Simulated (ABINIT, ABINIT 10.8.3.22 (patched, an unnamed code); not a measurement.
# A GW run on TlBr (Pm-3m) in ABINIT, with inputs changed

What do changed inputs do to GW on TlBr (Pm-3m)?

Calculated with ABINIT 10.8.3.22 (patched build); PBE and many-body steps on it, plane waves.

Most raw output is cut from this account.

## 1. Starting point

It takes space group Pm-3m (No. 221, cubic). Conventional cell: a = 3.980 Å, b = 3.980 Å, c = 3.980 Å, α = 90.00°, β = 90.00°, γ = 90.00°. Tl has 8 Br at 3.45 Å nearest. Nearest to Br lie 8 Tl at 3.45 Å. Farther neighbours and most contacts between anions are not listed.

The cell and positions come from the Crystallography Open Database and are kept as given unless a step says otherwise. Spin-orbit coupling is left out unless a step names it.

## 2. Screening, 2×2×2 mesh, 51 bands, screening to 114.3 eV

This step: ABINIT 10.8.3.22 (patched build); RPA screening on PBE, plane waves, norm-conserving pseudopotentials.

The RPA dielectric matrix is built and inverted for each q.

run.abi reads:

```
acell 3*1.0 Angstrom
rprim 
  3.980000000000 0.000000000000 0.000000000000
  0.000000000000 3.980000000000 0.000000000000
  0.000000000000 0.000000000000 3.980000000000
ntypat 2
znucl 81 35
natom 2
typat 1 2
xred 
  0.000000000000 0.000000000000 0.000000000000
  0.500000000000 0.500000000000 0.500000000000
pp_dirpath "pseudos"
pseudos "Tl.upf, Br.upf"
ecut 27
ngkpt 2 2 2
nshiftk 1
shiftk 0 0 0
kptopt 1
chksymbreak 0
istwfk *1
occopt 1
irdwfk 1
optdriver 3
nband 51
ecuteps 4.2
inclvkb 2
awtr 1
symchi 1
indata_prefix "in"
outdata_prefix "out"
tmpdata_prefix "tmp"
```

Launch:

```
> abinit run.abi > log
```

It took 4.7 s on 1 MPI rank of Arm Neoverse V2, shared host; peak memory 0.12 GiB.

This step gave:

```
ε∞ with local fields, on this mesh, along the program's q direction : 15.96
the same without local fields                                       : 18.17
plasma frequency                                                    : 20.91 eV
plane waves in the screening matrix                                 : 179
```

Local fields lower ε∞ by 12 %. On a Γ-centred mesh this coarse the value itself is usually too large, while a short band sum pulls it down.

## 3. Base

The self-energy is evaluated for the states that the input lists, and the levels follow from it, in one-shot runs by the linearised quasiparticle equation.

This step: G0W0 on PBE, plane waves, norm-conserving pseudopotentials.

run.abi, as its differences from that of step 2:

```diff
@@ -23,8 +23,17 @@
 irdwfk 1
-optdriver 3
+optdriver 4
 nband 51
+gwcalctyp 0
+ecutsigx 27
+symsigma 1
+nkptgw 2
+kptgw 
+  0.5000000000 0.0000000000 0.0000000000
+  0.0000000000 0.0000000000 0.0000000000
+bdgw 
+  8 13
+  8 12
 ecuteps 4.2
-inclvkb 2
-awtr 1
-symchi 1
+irdscr 1
+ppmodel 1
 indata_prefix "in"
```

Launch:

```
> abinit run.abi > log
```

The job ended after 5.7 s (1 MPI rank; peak memory 0.14 GiB).

This step gave:

```yaml
g0w0_gap_on_the_points_computed: 2.330 eV
starting_gap_on_the_mesh: 1.863 eV
k_of_the_valence_top: 0.5, 0, 0
k_of_the_conduction_bottom: 0.5, 0, 0
z_at_the_valence_top: 0.793
z_at_the_conduction_bottom: 0.815
least_direct_g0w0_gap_on_the_computed_points: 2.330 eV
```

The gap on the mesh goes from 1.86 eV to 2.33 eV, a correction of +0.47 eV.

## 4. Smaller part of the screening matrix

run.abi, as its differences from that of step 3:

```diff
@@ -35,3 +35,3 @@
   8 12
-ecuteps 4.2
+ecuteps 2.1
 irdscr 1
```

Launch:

```
> abinit run.abi > log
```

The job ended after 3.6 s (1 MPI rank; peak memory 0.12 GiB).

Numbers from this step:

* G0W0 gap on the points computed: 2.286 eV
* starting gap on the mesh: 1.863 eV
* k of the valence top: 0.5, 0, 0
* k of the conduction bottom: 0.5, 0, 0
* Z at the valence top: 0.796
* Z at the conduction bottom: 0.816
* least direct G0W0 gap on the computed points: 2.286 eV

## 5. Screening cutoff above the file's

run.abi, as its differences from that of step 4:

```diff
@@ -35,3 +35,3 @@
   8 12
-ecuteps 2.1
+ecuteps 16.8
 irdscr 1
```

Launch:

```
> abinit run.abi > log
```

The job ended after 5.7 s (1 MPI rank; peak memory 0.14 GiB).

The run ended normally, though the input holds a fault or crude settings.

The fault put into this input: screening cutoff above the file's. It printed a gap of 2.33 eV, the value of the sound run: the program fell back on what its files hold, so an unchanged gap is no proof of convergence.

## 6. Side by side

Times are wall times on 1 MPI rank of Arm Neoverse V2, shared host, good to a factor of about two. A run's time includes the screening step that it read.

| run | mesh | bands | screening cutoff (eV) | DFT gap (eV) | gap on the mesh (eV) | direct (eV) | ε∞ used | time |
| --- | --- | --- | --- | --- | --- | --- | --- | --- |
| base | 2×2×2 | 51 | 114.3 | 1.863 | 2.330 | 2.330 | 15.96 | 10 s |
| smaller part of the screening matrix | 2×2×2 | 51 | 57.1 | 1.863 | 2.286 | 2.286 | 15.96 | 8.3 s |

## 7. Results

| Property | Result |
| --- | --- |
| base | 2.330 eV |
| smaller part of the screening matrix | 2.286 eV |
| known limits | not at the basis limit; exchange with frozen shells missing; no spin-orbit coupling; coarse k mesh |

**Reading.** Smaller part of the screening matrix: −0.044 eV against base (keys changed: ecuteps). Bands and cutoff are finite, so the gap is not at the basis limit. The miss can reach some tenths of an eV and take either sign; the mesh is an error of its own. In the G0W0 runs levels were corrected at 2 k points alone, so a gap called «on the mesh» is the least over those, and an edge elsewhere would be missed. The 2×2×2 mesh is coarse for this cell, which bears on the long-range parts of exchange and screening. Where an edge is built on 6p states of lead, bismuth or thallium, scalar-relativistic gaps usually stand too wide, by a few tenths to over one eV. The norm-conserving file of at least one element keeps a d shell over frozen s and p shells of the same row. Exchange with those shells is missing from the self-energy, an error of 0.3 to 0.9 eV in cases checked, whose sign depends on which edge lies on those atoms. The many-body steps are scalar-relativistic: spin-orbit coupling is not in them.

[Paths, hosts, dates, memory and timing lines, banners, echoed tables and standing remarks are left out of the program output.]

[Logs are printed without paths, hosts, clocks, repeated set-up lines and the standing remarks that a program may print on its own settings, such as how far it seeks lower states.]

[Runs of the session that timed out or met a known fault of the program may be left out.]

[Hosts, paths, dates, database ids (printed as entryN), source tags and the programs' standing remarks are cut or masked in the printed files.]

[G0W0 gaps are taken among the corrected bands and points alone; a level outside them can change the order at an edge.]

[Where the unnamed code stands beside ABINIT at settings called matched, ABINIT's density can come from a denser mesh and the files from another edition; pairs whose starting gaps differed by over 0.03 eV were left out, so agreement reads better than it is.]
